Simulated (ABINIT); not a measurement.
Computed results, one entry a study.

**Aluminum (Fm-3m): phonons and their coupling to the electrons**

It takes space group Fm-3m (No. 225, cubic). The conventional cell has a = 4.015 Å, b = 4.015 Å, c = 4.015 Å, α = 90.00°, β = 90.00°, γ = 90.00°. Nearest to Al lie 12 Al at 2.84 Å.

```xyz
1
Lattice="0.0000 2.0076 2.0076 2.0076 0.0000 2.0076 2.0076 2.0076 0.0000" Properties=species:S:1:pos:R:3 pbc="T T T"
Al    0.0000    0.0000    0.0000
```

```yaml
method: DFT PBEsol, scalar-relativistic, plane waves, PseudoDojo norm-conserving pseudopotentials
program: ABINIT 10.8.3
settings_of_one_run: cutoff 16 Ha, 12×12×12 k-mesh, nonlocal form Legendre, Gaussian occupations, smearing width 0.01 Ha, tolvrs 1.00e-10, 4×4×4 q-mesh
notes: The program’s warnings: ASR/=0 not allowed with q/=0 => ASR reset to 0 locally 
. These are harmonic frequencies at zero temperature: anharmonic shifts and linewidths and thermal expansion are left out. In a metal the frequencies hang on the k mesh and the smearing, most of all near Kohn anomalies.
space_group_after_relaxation: Fm-3m
volume_per_atom: 16.2 Å³
q_mesh: 4×4×4
lowest_mode_on_the_q_mesh_acoustic_ones_at_the_zone_centre_apart: 114.4 cm⁻¹
zero_point_energy_per_atom: 40.0 meV
heat_capacity_at_300_k: 22.7 J/(mol atoms K)
vibrational_entropy_at_300_k: 26.6 J/(mol atoms K)
electron_phonon_coupling_constant: 0.424
logarithmic_mean_frequency_weighted_by_the_coupling: 331.1 K
density_of_states_at_the_fermi_level: 0.377 states/eV/cell
imaginary_modes_on_the_q_mesh: none
```

These meshes don't fix the electron-phonon coupling of Aluminum (Fm-3m): λ on the q mesh runs from 0.42 to 0.54 with the way of summing. Aluminum (Fm-3m) is dynamically stable on the 4×4×4 mesh; its spectrum reaches 339 cm⁻¹.

Wall times in the study that this comes from, which may hold more runs than are used here (ABINIT, PBEsol, Al, 1 atom), on shared hosts:

| run | k-mesh | cutoff | q-mesh | hardware | runs | wall time |
| --- | --- | --- | --- | --- | --- | --- |
| single point | 8×8×8 | 16 Ha | – | 2 MPI ranks of AMD EPYC 7R13 (Zen 3) | 1 | 1.8 s |
| relax cell and atoms | 12×12×12 | 21 Ha | – | 2 MPI ranks of AMD EPYC 7R13 (Zen 3) | 1 | 15 s |
| single point | 12×12×12 | 16 Ha | – | 2 MPI ranks of AMD EPYC 7R13 (Zen 3) | 1 | 2.9 s |
| zone-centre linear response | 12×12×12 | 16 Ha | – | 2 MPI ranks of AMD EPYC 7R13 (Zen 3) | 1 | 4.8 s |
| phonons by linear response | 12×12×12 | 16 Ha | 4×4×4 | 2 MPI ranks of AMD EPYC 7R13 (Zen 3) | 1 | 3.9 min |
| phonon dispersion | 12×12×12 | 16 Ha | 4×4×4 | 1 thread of AMD EPYC 7R13 (Zen 3) | 1 | 0.67 s |
| phonon density of states | 12×12×12 | 16 Ha | 4×4×4 | 1 thread of AMD EPYC 7R13 (Zen 3) | 1 | 0.8 s |
| non-self-consistent bands | 24×24×24 | 16 Ha | – | 2 MPI ranks of AMD EPYC 7R13 (Zen 3) | 1 | 7.8 s |
| electron-phonon coupling | 24×24×24 | 16 Ha | 4×4×4 | 2 MPI ranks of AMD EPYC 7R13 (Zen 3) | 3 | 80 s to 2.7 min each |

Each time is that of one step. Some steps read the files of earlier runs, which need not all be listed here.

[Host names and launcher messages were left out of these logs when they were recorded.]

[Logs are printed without paths, hosts, clocks, repeated set-up lines and the standing remarks that a program may print on its own settings, such as how far it seeks lower states.]

[Hosts, paths, dates, database ids (printed as entryN), source tags and the programs' standing remarks are cut or masked in the printed files.]
